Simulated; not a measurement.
# The vacancy V_O in Na3BrO (Pm-3m) at charge +1, part 2 of 2

Wanted: the geometry of V_O at charge +1 in Na3BrO (Pm-3m), and the states that it brings. We take a cell of 60 host atoms with 1 O taken out.

Plane-wave PAW DFT, PBEsol; relaxation and single points of a defect supercell at fixed charge in a uniform background.

So far: The structure; Relaxing the atoms, PBEsol.

## (3) Levels and charges at this geometry

Level of this step: plane-wave PAW DFT, PBEsol; single point of a charged defect supercell on the structure relaxed with PBEsol.

Defect states can disperse in a cell of this size, so the energy is taken again at a 2×2×2 shifted mesh, on the relaxed structure. This run also reports how far each state near the gap is spread, and the spin density at the nuclei.

The sampling is now a 2×2×2 shifted mesh.

File qp1_M1.point/input.yaml:

```yaml
crystal:
  checkpoint: "../qp1_M1.relax.run"
  host: checkpoint
total_charge: 1
basis:
  ecutwfc: 420
  xc_grid: 2
hamiltonian:
  xc: pbesol
kpoints:
  mp_grid: { grid: [2, 2, 2], shift: [0.5, 0.5, 0.5] }
magnetization:
  spin_polarized: true
  initial_magnetization: 1
  spin_locking: { lock_magnetization: hard }
scf:
  occupations: { method: fermi_dirac, width: 0.01 }
  max_iter: 60
output:
  forces: true
  eigenvalues: true
  charged_corrections:
    epsilon: 3.26
    static_epsilon: 9.4
    defect_position: [0.666667, 0.416667, 0.75]
  eigenstates: { localisation: true }
  populations: true
  efg: {}
  band_densities: [{ bands: [v1, v1] }, { bands: [c1, c1] }]
  write_density: true
  write_potential: true
  volumetric_format: npy
  elf: true
checkpoint:
  read: "../qp1_M1.relax.run"
  write: "../qp1_M1.point.run"
  compress: false
  write_wavefunctions: false
  write_every: 100000
```

Launch:

```console
> dft run input.yaml --threads 4 --pin off --max-ram 14131MiB --backend cpu --events-out ev --progress --plain --runs-dir out
```

Numbers of over 12 decimals in the logs are rounded to 6 here.

What it wrote:

```text
[...]
crystal.checkpoint: the structure is that of <dir>, a `relax` run, at its step 5: its result, under pbesol at a charge of 1 e; 59 atoms read, 0 with a starting moment; crystal.structure_sha256 for this input is
[...]
Crystal: 59 atoms, lattice volume = 1124.429 Å³
Basis set: ecut = 420 eV, 22007 PW (Γ), exchange–correlation on 144×180×128 points (8 copies of the dense FFT grid, shifted against one another)
Bands: 296, of which v1, the nominal top of the filled ones, is band 237 counted from 1 (236 counted from 0)
Symmetry: 1 space group operations
[...]
k-points: 4 of 8 (time reversal used)
[...]
Starting moments: Σ|m| = 1 μB on 59 of 59 sites; this step starts from the density that it was given
[...]
SCF iter   7: F=-92193.855477 eV  HF=-92193.855477 eV  |F-HF|=2.64e-8  |Δ(HF+E_count)|=   1.99e-9  Δρ=9.50e-7 (↑9.36e-7 ↓9.50e-7)  dr2=3.90e-8  dr2_m=3.23e-10  M=1.000 μB ∫|m|=1.022 μB  ethr=2.11e-11  ⟨swp⟩=8.5  Hψ=12107  notcnv=0
SCF 1 converged in 7 iterations: F = -92193.855477 eV  dr2 = 3.90e-8
[...]
SCF converged after 7 iterations
Stability checked in part: among states of this total moment the steps that led to this state did not find it unstable. No probe was made; neither looks for a lower state of another moment (fixed_total_moment; see scf.lower_state_search)
Magnetization: 1.0000 μB (237.0000 up, 236.0000 down)
Absolute magnetization: 1.0220 μB (∫|ρ↑−ρ↓|, with the PAW one-centre terms)
[...]
Per-site moments (μB) at R_I (Å): [(0.000207957, 0.931798), (0.000222532, 0.933921), (2.2400806191555167e-5, 0.937002), [... 56 left out ...]
Free energy (F): -92193.855477 eV
[...]
Internal energy: -92193.855477 eV  (E = F + TS)
E sigma→0 (E₀):  -92193.855477 eV
Fermi energy:    5.025849 (↑ 5.394801, ↓ 4.494743) eV
[...]
--- Forces (eV/Å), atoms counted from 1 ---
  atom   1  Na     0.00121979    -0.00568713     0.00278284
  atom   2  Na     0.00351428    -0.00343507    -0.00106767
  [... 6 atoms left out ...]
  atom   9  Na    -0.00005114     0.00017198     0.00698355
  [... 1 atom left out ...]
  atom  11  Br     0.00434600     0.00300478    -0.00015715
  [... 6 atoms left out ...]
  atom  18  Na     0.01019679     0.00225825    -0.00113067
  [... 1 atom left out ...]
  atom  20  Na    -0.00003847    -0.00458688    -0.00088713
  [... 3 atoms left out ...]
  atom  24  Na    -0.00080207     0.00172820    -0.00315252
  [... 1 atom left out ...]
  atom  26  Br     0.00826929     0.00512829    -0.00158503
  [... 12 atoms left out ...]
  atom  39  Br    -0.00727572    -0.00393709     0.00337116
  [... 6 atoms left out ...]
  atom  46  Na    -0.01054515    -0.00275346     0.00118876
  [... 3 atoms left out ...]
  atom  50  Na     0.00164142     0.00478306     0.00004418
  [... 3 atoms left out ...]
  atom  54  Br    -0.00466575    -0.00187726    -0.00098002
  [... 5 atoms left out ...]
  max |Σ_I F_I| component: 1.16e-4 eV/Å
--- PAW observables at the nuclei: V_zz in 10²¹ V/m², potentials from the cell's mean, atoms counted from 1 ---
  [... 16 lines on atoms farther from the defect left out ...]
  atom   9  Na V_zz =    -2.396866   η = 0.0168   by run symmetry: allowed
            electrostatic potential = -975.912096 V   contact ρ = 5877.202198 e/Å³   contact ρ_s (e/Å³): all electrons +0.573832, valence +0.560987
  [... 2 lines on atoms farther from the defect left out ...]
  atom  11  Br V_zz =    +2.779377   η = 0.1991   by run symmetry: allowed
[...]
atom  18  Na V_zz =    -2.295267   η = 0.0094   by run symmetry: allowed
[...]
atom  20  Na V_zz =    -2.358443   η = 0.0053   by run symmetry: allowed
[...]
atom  24  Na V_zz =    -2.405205   η = 0.0175   by run symmetry: allowed
[...]
atom  26  Br V_zz =    +2.778952   η = 0.1949   by run symmetry: allowed
[...]
atom  39  Br V_zz =    +2.785377   η = 0.2011   by run symmetry: allowed
[...]
atom  46  Na V_zz =    -2.296204   η = 0.0094   by run symmetry: allowed
[...]
atom  50  Na V_zz =    -2.356320   η = 0.0044   by run symmetry: allowed
[...]
atom  54  Br V_zz =    +2.778938   η = 0.1928   by run symmetry: allowed
[...]
--- Charged-cell corrections in eV (Makov–Payne, q = +1.000 e, ε = 3.260 of the electrons, 9.400 with the ions) ---
[...]
E_corr1          = +0.589695  (monopole, q²α_M/2εL)
  F Makov-Payne    = n/a  (the rows are of the electrons' constant alone; dft place-levels tells what screens the charge)
[...]
--- Band table (eV; the first three rows and the last of 8) ---
[...]
[... further k-points left out ...]
--- Löwdin populations: 59 sites ---
  site symbol       q [e]    m [muB]
     0     Na      8.3325     0.0022
     1     Na      8.3324     0.0020
  [... 6 atoms left out ...]
     8     Na      8.4139     0.1048
  [... 1 atom left out ...]
    10     Br      7.5411     0.0180
  [... 6 atoms left out ...]
    17     Na      8.4088     0.0957
  [... 1 atom left out ...]
    19     Na      8.4103     0.0988
  [... 3 atoms left out ...]
    23     Na      8.4142     0.1053
  [... 1 atom left out ...]
    25     Br      7.5411     0.0181
  [... 12 atoms left out ...]
    38     Br      7.5411     0.0180
  [... 6 atoms left out ...]
    45     Na      8.4090     0.0959
  [... 3 atoms left out ...]
    49     Na      8.4103     0.0988
  [... 3 atoms left out ...]
    53     Br      7.5411     0.0181
  [... 5 atoms left out ...]
  spilling = 0.004520 (of n_electrons = 473.000000)
--- Band densities, each state counted as filled ---
  window                                       electrons  max residual (eV)  cut levels
  bands: [v1, v1]                    1.000000 + 1.000000             2.3e-5           0
  bands: [c1, c1]                    1.000000 + 1.000000             1.9e-4           0
```

Wall time 3.7 min (4 threads of Arm Neoverse V1, shared host); peak memory 6.1 GiB.

Under PBEsol at a 2×2×2 shifted mesh the largest force component on this structure is 0.01 eV/Å.

From eigenstates.tsv, first k-point; energies on the run's zero. The participation number counts the atoms that a state is spread over, of 59; bands count from 0.

```tsv
spin	band	energy (eV)	occupation	participation	largest share on	share
down	230	3.401	1.00	12.9	O14	0.13
down	231	3.405	1.00	10.1	O14	0.18
down	232	3.405	1.00	10.8	O42	0.17
down	233	3.413	1.00	8.1	O59	0.29
down	234	3.463	1.00	14.1	O42	0.12
down	235	3.474	1.00	10.3	O59	0.17
down	236	5.579	0.00	14.9	Na24	0.10
down	237	6.488	0.00	52.4	Na20	0.04
down	238	6.884	0.00	45.6	Na46	0.05
down	239	7.220	0.00	40.3	Na24	0.06
down	240	7.583	0.00	49.0	Na36	0.04
up	231	3.401	1.00	11.7	O14	0.15
up	232	3.402	1.00	8.6	O42	0.21
up	233	3.410	1.00	8.0	O59	0.29
up	234	3.459	1.00	14.0	O42	0.12
up	235	3.471	1.00	10.1	O59	0.17
up	236	4.553	1.00	10.9	Na24	0.13
up	237	6.359	0.00	54.8	Na20	0.03
up	238	6.764	0.00	43.3	Na46	0.06
up	239	7.069	0.00	30.8	Na24	0.08
up	240	7.447	0.00	37.4	Na20	0.06
up	241	7.521	0.00	39.3	Na20	0.07
```

Under PBEsol at the first k-point of a 2×2×2 shifted mesh, the highest filled state is spin up, spread over 11 of 59 atoms, and the lowest empty one, 1.03 eV above it, is spin down, spread over 15 of 59 atoms.

Valence electrons by atom (Löwdin), nearest atoms first, with the excess over far atoms of the same element, which can also hold differences between inequivalent host sites (the log counts sites from 0):

```tsv
atom	distance from the centre (Å)	electrons	excess
Na9	2.38	8.414	0.081
Na24	2.39	8.414	0.081
Na50	2.43	8.410	0.078
Na20	2.43	8.410	0.078
Na18	2.45	8.409	0.076
Na46	2.45	8.409	0.076
Br39	3.79	7.541	0.010
Br11	3.80	7.541	0.010
```

The atoms' spheres hold 0.19 of the 1 μB, none over 0.02 μB.

Isotropic hyperfine couplings from the contact spin densities (Fermi contact term with core polarisation, no dipolar part), the largest:

```tsv
atom	isotope	distance from the centre (Å)	contact spin density (e/Å³)	A (MHz)
Na24	23Na	2.39	0.577	101.2
Na9	23Na	2.38	0.574	100.6
Br54	79Br	3.80	0.602	100.3
Br26	79Br	3.80	0.602	100.3
Br11	79Br	3.80	0.601	100.1
Br39	79Br	3.79	0.600	99.9
Br12	79Br	3.80	0.585	97.4
Br41	79Br	3.81	0.584	97.3
Br56	79Br	3.81	0.584	97.3
Br27	79Br	3.81	0.584	97.2
```

Spin density in the bc plane at fractional x = 0.667, through the centre, with atoms of Na and Br and O within 0.45 Å of it.

Values in units of 1e-2 e/Å³, 13 rows by 16 columns, each cell a mean:
```
0.0 0.1 0.1 0.5 0.1 0.5 0.9 0.7 0.3 0.2 0.4 0.0 0.1 0.0 0.0 0.0
0.0 0.0 0.1 0.1 0.5 1.9 2.8 2.6 1.3 0.2 0.1 0.0 0.0 0.0 0.0 0.0
0.0 0.0 0.0 0.1 1.1 3.1 4.6 4.2 2.2 0.5 0.0 0.0 0.0 0.0 0.1 0.1
0.0 0.0 0.0 0.2 1.2 3.3 4.8 4.4 2.4 0.6 0.0 0.0 0.0 0.0 0.1 0.1
0.0 0.0 0.0 0.0 0.7 2.2 3.4 3.1 1.5 0.3 0.0 0.0 0.0 0.0 0.0 0.0
0.0 0.0 0.1 0.5 0.1 0.8 1.0 1.0 0.5 0.2 0.4 0.0 0.0 0.0 0.0 0.0
0.1 0.2 0.2 0.3 0.0 0.1 0.8 0.3 0.1 0.2 0.2 0.2 0.1 0.0 0.0 0.0
0.1 0.2 0.2 0.0 0.0 0.0 0.1 0.0 0.0 0.0 0.0 0.3 0.1 0.0 0.0 0.0
0.0 0.1 0.1 0.0 0.0 0.0 0.2 0.1 0.0 0.0 0.0 0.1 0.1 0.0 0.1 0.0
0.0 0.0 0.0 0.0 0.0 0.0 0.7 0.2 0.0 0.0 0.0 0.0 0.0 0.0 0.6 0.4
0.0 0.1 0.1 0.0 0.0 0.0 0.4 0.2 0.0 0.0 0.0 0.1 0.0 0.0 0.2 0.1
0.0 0.2 0.2 0.0 0.0 0.0 0.0 0.0 0.0 0.0 0.0 0.2 0.1 0.0 0.0 0.0
0.1 0.2 0.2 0.2 0.0 0.0 0.5 0.2 0.0 0.2 0.1 0.3 0.2 0.0 0.0 0.0
```
Columns run along b (12.8 Å), rows up along c (9.1 Å). Atoms in or near the plane, at fractional coordinates: Na at (0.42, 0.01), Br at (0.17, 0.99), O at (0.42, 0.25), Na at (0.42, 0.49), Br at (0.17, 0.51), Na at (0.92, 0.00), Br at (0.66, 0.99), O at (0.92, 0.25), Na at (0.92, 0.50), Br at (0.66, 0.51), O at (0.92, 0.75).

Electrostatic potential energy in the bc plane at fractional x = 0.667, through the centre, with atoms of Na and Br and O within 0.45 Å of it. With pseudopotentials it is smooth inside the atoms' cores, unlike the true potential.

Values in eV, 13 rows by 16 columns, each cell a mean:
```
  6   1 -51 -42   4   3 -21  -9   5  -9 -58 -27   6   3 -29 -12
  8   6  -1   0   6   6   4   5   6   5  -3   3   7   8   6   7
  8   7   7   7   6   6   7   7   6   6   7   7   7   8 -20  -5
  8   7   7   7   6   6   7   7   6   6   7   7   7   7 -29 -10
  8   7   4   4   6   6   5   6   6   6   3   5   7   8   6   7
  6   3 -40 -32   5   4 -10  -3   6  -4 -47 -19   6   4 -16  -5
  5  -1 -60 -51   3   1 -52 -25   5 -13 -66 -35   6   2 -51 -25
  7   5 -13  -9   6   5 -11  -2   6   3 -16  -3   7   6  -4   1
  8   7   7   7   7   8   0   5   8   7   6   7   7   8   0   5
  8   6   7   7   7   7 -35 -14   8   6   7   7   7   7 -35 -14
  8   7   7   7   7   8  -8   1   8   7   7   7   7   8  -8   1
  7   6  -3  -1   7   6  -2   2   7   5  -5   2   7   7   2   4
  6   1 -53 -44   4   1 -49 -24   5 -10 -60 -29   6   2 -43 -20
```
Columns run along b (12.8 Å; values clipped at the 3rd and 97th percentile), rows up along c (9.1 Å). Atoms in or near the plane, at fractional coordinates: Na at (0.42, 0.01), Br at (0.17, 0.99), O at (0.42, 0.25), Na at (0.42, 0.49), Br at (0.17, 0.51), Na at (0.92, 0.00), Br at (0.66, 0.99), O at (0.92, 0.25), Na at (0.92, 0.50), Br at (0.66, 0.51), O at (0.92, 0.75).

Valence density in the bc plane at fractional x = 0.667, through the centre, with atoms of Na and Br and O within 0.45 Å of it. It is the smooth field of the valence electrons, not physical close to the nuclei.

Ten steps, logarithmic in the rise over the least value, from '0' (0 e/Å³) to '9' (18 e/Å³), each cell a mean:
```
001233234210037862001342243100048972
000134443200012310001234432100014430
000122322100000000000123321000001110
000001111000000000000011110000013321
100000000000000000000000000000135652
100000000000000000000000000000257763
100000000000000000000000000000246763
000000000000000000000000000000124432
000012221000000000000112211000011211
000123332100001100001233332100002210
001234343210025631001343343100036751
001243134210158972001342243100059972
001234333210158972001343343100048972
000123433100025641001233332100014430
000012221000011210000112211000001110
000000100000123321000000000000013321
100000000000135642100000000000135652
100000000000257763100000000000247763
100000000000246753100000000000246763
000000000000124432000000000000124432
000001111000012211000011110000011211
000123332100013320000123321000002210
000234443200047862001234432100026751
001243234210159973001342243100059972
```
Columns run along b (12.8 Å), rows up along c (9.1 Å). Atoms in or near the plane, at fractional coordinates: Na at (0.42, 0.01), Br at (0.17, 0.99), O at (0.42, 0.25), Na at (0.42, 0.49), Br at (0.17, 0.51), Na at (0.92, 0.00), Br at (0.66, 0.99), O at (0.92, 0.25), Na at (0.92, 0.50), Br at (0.66, 0.51), O at (0.92, 0.75).

From the caveats of place-levels on the PBEsol run of this state at a 2×2×2 shifted mesh, each cut to its opening words:

- charge +1 (1 μB): it parts from the run at its places by a charge that spreads by about 2.1 Å along one vector (1.6 Å or more is wide), by its potential at epsilon 3.26, taken [...]
- charge +1 (1 μB): its alignment with the host at atomic sites is doubtful: the mean over the far sites moves by +0.0520 eV from their farther parts to their nearer, more than [...]

## (4) Summary of results

```json
{
 "charge": "+1",
 "total moment": "1.00 μB, locked in the input",
 "energy gained in the first finished relaxation of this state as set up": "0.74 eV, from the randomly displaced start",
 "largest displacement from the ideal sites": "0.18 Å",
 "atoms nearest to the centre": "Na 2.38, Na 2.39, Na 2.43, Na 2.43, Na 2.45, Na 2.45 Å",
 "correction by place-levels, image charge and alignment (PBEsol)": "0.20 eV",
 "highest filled state at the first k-point": "spin up, spread over 11 of 59 atoms",
 "lowest empty state at the first k-point": "1.03 eV above it, spin down, spread over 15 of 59 atoms",
 "largest contact hyperfine coupling": "101 MHz (23Na, Na24)"
}
```

What this shows: At charge +1 the cell relaxes by 0.74 eV from its start (a figure that depends in part on that start) in its first finished relaxation; after the last one (PBEsol) atoms stand up to 0.18 Å from the ideal sites; at the first k-point the highest filled state is spread over 11 of 59 atoms and the lowest empty one lies 1.03 eV above it. place-levels (PBEsol) holds charge +1 at 1 μB, and puts (+2/+1) at 0.58 eV and (+1/0) at 1.53 eV above the valence top, with a gap of 1.94 eV. The energy fell by 0.739 eV from the randomly displaced start; against the sites as typed, Na46 ends farthest off, by 0.18 Å, once the mean shift is taken out. Against a neutral run at the same places, place-levels reads the difference in charge as wide (2.06 Å where it is widest against the cell, wide from 1.57 Å); the carrier so read can be that of either run. What this leaves open: PBEsol makes the gap too small and tends to spread out bound carriers.

[Logs are printed without paths, hosts, clocks, repeated set-up lines and the standing remarks that a program may print on its own settings, such as how far it seeks lower states.]

[Hosts, paths, dates, database ids (printed as entryN), source tags and the programs' standing remarks are cut or masked in the printed files.]

[A defect's name tells the site on which it was built; relaxed atoms can leave that site.]

[For some hosts the program warned that the k-mesh of the response run may be too coarse for force constants and the static dielectric constant; such warnings are not shown here.]
